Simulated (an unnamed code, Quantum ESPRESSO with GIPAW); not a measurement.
# Solid-state NMR of NaMgF3 by GIPAW

What would the 19F NMR spectrum of NaMgF3 look like, and which site gives which line?

Calculated with Quantum ESPRESSO with GIPAW 8.0dev (patched build); DFT, PBEsol, plane-wave PAW (pslibrary 1.0.0 recipes), scalar-relativistic, GIPAW; a patched development version of the program.

## 1. Starting point

Symmetry: Pm-3m, No. 221, cubic system. The conventional cell has a = 3.951 Å, b = 3.951 Å, c = 3.951 Å, α = 90.00°, β = 90.00°, γ = 90.00°. Nearest to Mg lie 6 F at 1.98 Å. Nearest to Na lie 12 F at 2.79 Å. F has 2 Mg at 1.98 Å and 4 Na at 2.79 Å nearest. Farther neighbours and most contacts between anions are not listed.

Coordinates:

```cif
data_structure
_symmetry_space_group_name_H-M 'P 1'
_symmetry_Int_Tables_number 1
_cell_length_a 3.9508
_cell_length_b 3.9508
_cell_length_c 3.9508
_cell_angle_alpha 90.000
_cell_angle_beta 90.000
_cell_angle_gamma 90.000
_cell_volume 61.67
loop_
_atom_site_label
_atom_site_type_symbol
_atom_site_fract_x
_atom_site_fract_y
_atom_site_fract_z
_atom_site_occupancy
Mg1 Mg 0.50000 0.50000 0.50000 1
Na2 Na 0.00000 0.00000 0.00000 1
F3 F 0.00000 0.50000 0.50000 1
F4 F 0.50000 0.00000 0.50000 1
F5 F 0.50000 0.50000 0.00000 1
```

The cell is a computed entry of the Materials Project; it need not be the form that is stable at ambient conditions.

## 2. Ground state

The shielding is a linear response of the occupied states, which this run provides. It is converged far beyond what an energy needs, since the response uses the wavefunctions themselves. No empty states are asked for: the response is solved without them. The mesh has a spacing of 0.40 Å⁻¹ at most. The PAW files were made with ld1.x from the pslibrary 1.0.0 recipes, with GIPAW reconstruction switched on (the recipe of F slightly mended, as the packaged one fails to give a sound file).

File scf.in:

```
&control
  calculation = 'scf'
  prefix = 'x'
  outdir = './tmp/'
  pseudo_dir = './'
/
&system
  ibrav = 0
  nat = 5
  ntyp = 3
  ecutwfc = 75
  ecutrho = 450
  nbnd = 20
/
&electrons
  conv_thr = 1.0d-10
  mixing_beta = 0.7
  electron_maxstep = 100
/
ATOMIC_SPECIES
  Mg 24.305 Mg.pbesol-spnl-kjpaw_psl.1.0.0-gipaw.UPF
  Na 22.990 Na.pbesol-spn-kjpaw_psl.1.0.0-gipaw.UPF
  F 18.998 F.pbesol-n-kjpaw_psl.1.0.0-gipaw.UPF
CELL_PARAMETERS angstrom
  3.95083900 0.00000000 0.00000000
  0.00000000 3.95083900 0.00000000
  0.00000000 0.00000000 3.95083900
ATOMIC_POSITIONS crystal
  Mg 0.50000000 0.50000000 0.50000000
  Na 0.00000000 0.00000000 0.00000000
  F 0.00000000 0.50000000 0.50000000
  F 0.50000000 0.00000000 0.50000000
  F 0.50000000 0.50000000 0.00000000
K_POINTS automatic
  4 4 4 1 1 1
```

On the command line:

```console
mpirun -np 4 pw.x -nk 4 -in scf.in > scf.out
```

Output:

```text
using ibrav=0 with symmetry is DISCOURAGED, use correct ibrav instead

     bravais-lattice index     =            0
     lattice parameter (alat)  =       7.4660  a.u.
     unit-cell volume          =     416.1641 (a.u.)^3
     number of atoms/cell      =            5
     number of atomic types    =            3
     number of electrons       =        40.00
     number of Kohn-Sham states=           20
     kinetic-energy cutoff     =      75.0000  Ry
     charge density cutoff     =     450.0000  Ry
     scf convergence threshold =      1.0E-10
     mixing beta               =       0.7000
     number of iterations used =            8  plain     mixing
     Exchange-correlation= SLA-PW-PSX-PSC
                           (   1   4  10   8   0   0   0)
[...]
Mg               10.00    24.30500     Mg( 1.00)
     Na                9.00    22.99000     Na( 1.00)
     F                 7.00    18.99800     F ( 1.00)

     48 Sym. Ops., with inversion, found
[...]
number of k points=     4
[...]
Dense  grid:    67283 G-vectors     FFT dimensions: (  54,  54,  54)

     Smooth grid:    36377 G-vectors     FFT dimensions: (  45,  45,  45)

     Check: negative core charge=   -0.000009

     Initial potential from superposition of free atoms

     starting charge      39.9927, renormalised to      40.0000
     Starting wfcs are   22 randomized atomic wfcs

     Self-consistent Calculation

     iteration #  1     ecut=    75.00 Ry     beta= 0.70
     Davidson diagonalization with overlap
     ethr =  1.00E-02,  avg # of iterations =  2.0

     total energy              =    -425.71746008 Ry
     estimated scf accuracy    <       0.54006062 Ry

     iteration #  2     ecut=    75.00 Ry     beta= 0.70
     Davidson diagonalization with overlap
     ethr =  1.35E-03,  avg # of iterations =  3.8

     total energy              =    -425.89663304 Ry
     estimated scf accuracy    <       0.48578885 Ry

     iteration #  3     ecut=    75.00 Ry     beta= 0.70
     Davidson diagonalization with overlap
     ethr =  1.21E-03,  avg # of iterations =  2.0

     total energy              =    -425.98083297 Ry
     estimated scf accuracy    <       0.00344325 Ry

[...]
total energy              =    -425.98494828 Ry
[...]
iteration # 10     ecut=    75.00 Ry     beta= 0.70
     Davidson diagonalization with overlap
     ethr =  2.10E-11,  avg # of iterations =  5.2

     total energy              =    -425.98494828 Ry
     estimated scf accuracy    <       0.00000002 Ry

     iteration # 11     ecut=    75.00 Ry     beta= 0.70
     Davidson diagonalization with overlap
     ethr =  2.10E-11,  avg # of iterations =  2.0

     End of self-consistent calculation
     [one-electron energies left out]

!    total energy              =    -425.98494828 Ry
     total all-electron energy =     -1322.186363 Ry
     estimated scf accuracy    <          1.7E-11 Ry

     The total energy is the sum of the following terms:
     one-electron contribution =    -238.39428563 Ry
     hartree contribution      =     135.31609227 Ry
     xc contribution           =     -60.34865793 Ry
     ewald contribution        =    -201.81185963 Ry
     one-center paw contrib.   =     -60.74623736 Ry

     convergence has been achieved in  11 iterations
[...]
JOB DONE.
```

It took 4.7 s on 4 MPI ranks of Arm Neoverse V2, shared host; peak memory 0.38 GiB.

It converged in 11 cycles to an estimated accuracy of 2e-11 Ry, on 4 irreducible k-points.

## 3. Shieldings

A uniform field breaks periodicity, so gipaw.x applies it as a wave of small q and takes the limit. It solves for the first-order states, builds the induced current and gets the field at each nucleus by Biot–Savart; the PAW spheres add what the smooth waves miss near the nuclei. pawproj makes the reconstruction use the PAW data sets' own projectors.

File nmr.in:

```
&inputgipaw
  job = 'nmr'
  prefix = 'x'
  tmp_dir = './tmp/'
  restart_mode = 'from_scratch'
  verbosity = 'low'
  q_gipaw = 0.01
  spline_ps = .true.
  conv_threshold = 1.0d-11
  use_nmr_macroscopic_shape = .false.
  pawproj(1) = .true.
  pawproj(2) = .true.
  pawproj(3) = .true.
/
```

On the command line:

```console
mpirun -np 4 gipaw.x -in nmr.in > nmr.out
```

Output:

```text
[banner, memory and clock lines left out]
[a note of our patched build left out]

     Parallelizing q-star over 1 images

     IMPORTANT: XC functional enforced from input :
     Exchange-correlation= PBESOL
                           (   1   4  10   8   0   0   0)
     Any further DFT definition will be discarded
     Please, verify this is what you really want

     Check: negative core charge=   -0.000009
[...]
alpha_pv=    140.2575 eV

     spline_ps is .false., expect some extrapolation errors

     q-space interpolation up to    90.00 Rydberg

     GIPAW job: nmr
     NMR macroscopic correction: no
[...]
Computing the magnetic susceptibility     isolve=0    ethr=  0.1000E-10
     Starting from scratch
     k-point #    1 of     4      pool #  1    cpu time:       0.6
[...]
End of magnetic susceptibility calculation

     f-sum rule (1st term):
           -29.6377          0.0000          0.0000
             0.0000        -29.6377          0.0000
             0.0000          0.0000        -29.6377

     f-sum rule (2nd term):
            -1.5968          0.0000          0.0000
             0.0000         -1.5968          0.0000
             0.0000          0.0000         -1.5968

     f-sum rule (should be   -31.2353):
           -31.2345          0.0000          0.0000
             0.0000        -31.2345          0.0000
             0.0000          0.0000        -31.2345

[... susceptibilities left out ...]
     Contributions to the NMR chemical shifts: -------------------------------

     Macroscopic shape contribution in ppm:                    0.00
             0.0000          0.0000          0.0000
             0.0000          0.0000          0.0000
             0.0000          0.0000          0.0000

     Core contribution in ppm:

     Atom  1  Mg  pos: (  0.500000  0.500000  0.500000)  core sigma:         412.20
     Atom  2  Na  pos: (  0.000000  0.000000  0.000000)  core sigma:         376.66
     Atom  3  F   pos: (  0.000000  0.500000  0.500000)  core sigma:         305.83
     Atom  4  F   pos: (  0.500000  0.000000  0.500000)  core sigma:         305.83
     Atom  5  F   pos: (  0.500000  0.500000  0.000000)  core sigma:         305.83

     Bare contribution in ppm:

     Atom  1  Mg  pos: (  0.500000  0.500000  0.500000)  bare sigma:          95.21
[...]
Atom  2  Na  pos: (  0.000000  0.000000  0.000000)  bare sigma:         127.77
[...]
Atom  3  F   pos: (  0.000000  0.500000  0.500000)  bare sigma:         101.89
[...]
Atom  4  F   pos: (  0.500000  0.000000  0.500000)  bare sigma:         101.89
[...]
Atom  5  F   pos: (  0.500000  0.500000  0.000000)  bare sigma:         101.89
[...]
Diamagnetic contribution in ppm:

     Atom  1  Mg  pos: (  0.500000  0.500000  0.500000)  dia sigma:         168.94
[...]
Atom  2  Na  pos: (  0.000000  0.000000  0.000000)  dia sigma:         108.25
[...]
Atom  3  F   pos: (  0.000000  0.500000  0.500000)  dia sigma:          43.32
[...]
Atom  4  F   pos: (  0.500000  0.000000  0.500000)  dia sigma:          43.32
[...]
Atom  5  F   pos: (  0.500000  0.500000  0.000000)  dia sigma:          43.32
[...]
Paramagnetic contribution in ppm:

     Atom  1  Mg  pos: (  0.500000  0.500000  0.500000)  para sigma:         246.10
[...]
Atom  2  Na  pos: (  0.000000  0.000000  0.000000)  para sigma:         626.93
[...]
Atom  3  F   pos: (  0.000000  0.500000  0.500000)  para sigma:         214.16
[...]
Atom  4  F   pos: (  0.500000  0.000000  0.500000)  para sigma:         214.16
[...]
Atom  5  F   pos: (  0.500000  0.500000  0.000000)  para sigma:         214.16
[...]
Paramagnetic US occ-occ contribution in ppm:

     Atom  1  Mg  pos: (  0.500000  0.500000  0.500000)  para_oo sigma:          -2.54
[...]
Atom  2  Na  pos: (  0.000000  0.000000  0.000000)  para_oo sigma:          -1.91
[...]
Atom  3  F   pos: (  0.000000  0.500000  0.500000)  para_oo sigma:          -2.30
[...]
Atom  4  F   pos: (  0.500000  0.000000  0.500000)  para_oo sigma:          -2.30
[...]
Atom  5  F   pos: (  0.500000  0.500000  0.000000)  para_oo sigma:          -2.30
[...]
Paramagnetic US L_R Q_R contribution in ppm:

     Atom  1  Mg  pos: (  0.500000  0.500000  0.500000)  para_lq sigma:        -366.58
[...]
Atom  2  Na  pos: (  0.000000  0.000000  0.000000)  para_lq sigma:        -659.95
[...]
Atom  3  F   pos: (  0.000000  0.500000  0.500000)  para_lq sigma:        -307.48
[...]
Atom  4  F   pos: (  0.500000  0.000000  0.500000)  para_lq sigma:        -307.48
[...]
Atom  5  F   pos: (  0.500000  0.500000  0.000000)  para_lq sigma:        -307.48
[...]
Total NMR chemical shifts in ppm: ---------------------------------------
     (adopting the Simpson convention for anisotropy and asymmetry)-----------

     Atom  1  Mg  pos: (  0.500000  0.500000  0.500000)  Total sigma:         553.33
           553.3305         -0.0000         -0.0000
             0.0000        553.3305          0.0000
             0.0000          0.0000        553.3305

     Mg      1    anisotropy:      0.00    eta:    0.0000
[...]
Atom  2  Na  pos: (  0.000000  0.000000  0.000000)  Total sigma:         577.74
           577.7435          0.0000          0.0000
            -0.0000        577.7435          0.0000
            -0.0000         -0.0000        577.7435

     Na      2    anisotropy:      0.00    eta:    0.0000
[...]
Atom  3  F   pos: (  0.000000  0.500000  0.500000)  Total sigma:         355.41
           383.3140          0.0000         -0.0000
             0.0000        341.4649         -0.0000
            -0.0000          0.0000        341.4649

     F       3    anisotropy:     41.85    eta:    0.0000
[...]
Atom  4  F   pos: (  0.500000  0.000000  0.500000)  Total sigma:         355.41
[... its tensor is left out ...]
     Atom  5  F   pos: (  0.500000  0.500000  0.000000)  Total sigma:         355.41
[... its tensor is left out ...]
```

Run time: 48 s. Hardware: 4 MPI ranks; peak memory 0.34 GiB; 3.2 min of CPU time.

The f-sum rule is met to 8.0e-4 of 31.2 (0.003 %). Converged shieldings require that this miss be small, but a small miss does not prove them.

From the symmetric part of each tensor, with principal values σ11 ≤ σ22 ≤ σ33: σ_iso is their mean, the span is σ33 − σ11 and the skew 3(σ_iso − σ22)/span. (gipaw.x prints an anisotropy in another convention.)

```
site  atom no.  atoms in cell  σ_iso (ppm)  span (ppm)  skew
  Mg         1              1        553.3         0.0     -
  Na         2              1        577.7         0.0     -
   F         3              3        355.4        41.8  1.00
```

The macroscopic shape term is switched off. For a spherical sample the valence susceptibility of this run would add about 7 ppm to every site, a rough estimate, since the susceptibility converges slowly and lacks part of the PAW terms. Differences within the crystal don't depend on it, but shieldings of different compounds can't be compared to better than a few ppm without it.

Mg and Na sit on cubic site symmetry, where the tensor must be isotropic. An axis of order three or more runs through F, so two principal values coincide and the skew is ±1. In this run the largest span is that of F (site symmetry 4/mmm), with principal values 341.5, 341.5 and 383.3 ppm.

How the isotropic values are made up (ppm). The core part is that of the free atom's core; bare is the current of the smooth valence states; the last two are what the PAW spheres add to the diamagnetic and the paramagnetic current:

```
site   core   bare  reconstruction, dia  reconstruction, para
  Mg  412.2   95.2                168.9                -123.0
  Na  376.7  127.8                108.2                 -34.9
   F  305.8  101.9                 43.3                 -95.6
```

The quadrupolar nuclei (23Na and 25Mg) sit on sites where the field gradient vanishes by symmetry, so they have no quadrupolar coupling.

## 4. From shieldings to shifts

Spectra are read against a reference compound, and shifts rise as shieldings fall. A slope other than one corrects for the functional's tendency to overstate or understate differences of shielding.

To turn shieldings into shifts, lines fitted to measured solids are used. 19F: δ = (90.6 − σ) / 1.258, zero at CFCl3, fitted to 14 measured values, from BaF2, BaLiF3, CdF2, InF3, K3YF6, KF, LiF, MgF2 and NaF and others, with a scatter of 7.1 ppm r.m.s. (CaF2, LaF3 and ScF3 fall off this line, as semilocal functionals put their cations' empty d or f shells too low, and are left out), on σ without the shape term. Kinds of site that fitted badly were split off after the misses were seen, so the scatter is that of the points kept.

Covalently bonded atoms count as neighbours within 1.18 times the sum of their radii. Otherwise a cation's neighbours lie within 1.2 times its shortest bond (1.3 for large cations, each anion's radius taken off where they differ), and an anion's are the cations that count it.

```
site  atom no.  atoms in cell     surroundings     bonds (Å)  δ_iso (ppm)
  Mg         1              1             MgF6         1.975            -
  Na         2              1            NaF12         2.794            -
   F         3              3  bound to Mg2Na4  1.98 to 2.79       -210.6
```

Simulated spectrum, 19F MAS at 100 kHz, 18.8 T (753.5 MHz), lines broadened by 2 ppm; rigid lattice, with dipolar and J couplings left out: a single narrow line at -210.6 ppm.

## 5. Other settings and structures

Each row names what was changed: another mesh tests the sampling of the zone; another functional shows how far the paramagnetic term hangs on the exchange-correlation form.

Changes of σ_iso (ppm) against the run above (PBEsol, cutoffs 75 and 450 Ry, mesh 4×4×4, 3.5 min). Times are CPU times of pw.x and gipaw.x together, on 4 MPI ranks of Arm Neoverse V2, shared host; on a shared host they are rough.

```
                           run  CPU time  f-sum miss    Mg    Na      F
                    mesh 5×5×5   7.8 min      4.0e-4  -0.0  +0.0   -0.4
                           LDA   3.5 min      0.0010  -8.0  -4.2   -9.6
mesh 2×2×2 (coarse on purpose)      68 s      0.0089  +0.5  +3.3  +23.1
```

The largest move is +23.1 ppm, on F, from mesh 2×2×2.

## 6. What came out

| Item | Value |
| --- | --- |
| 19F shift | -210.6 ppm |
| 23Na shielding without shape term | 577.7 ppm |
| 25Mg shielding without shape term | 553.3 ppm |

In words: 19F has one site (bound to Mg2Na4), with isotropic shift -210.6 ppm. Going to mesh 5×5×5 changes no isotropic shielding by more than 0.44 ppm, so the main run is converged in that respect. A higher cutoff was not carried through on these files. The cheaper run with mesh 2×2×2 takes about 30 % of the time and is off by 23 ppm on F. The largest change with the functional is 9.6 ppm in absolute shielding; part of that drops out once each functional has its own reference line. This build of gipaw.x prints that it is not audited and that its numbers are no references by themselves. It also reports spline_ps as false although the input sets it; why was not traced. The field gradients use PAW files made for PBE.

[Banner, clock, file and message-heading lines were taken out of the pw.x and gipaw.x logs.]

[Logs are printed without paths, hosts, clocks, repeated set-up lines and the standing remarks that a program may print on its own settings, such as how far it seeks lower states.]

[Hosts, paths, dates, database ids (printed as entryN), source tags and the programs' standing remarks are cut or masked in the printed files.]

[Where no reference line passes its bar on scatter, no shift is given, so a measured shift of this compound may stand uncompared.]
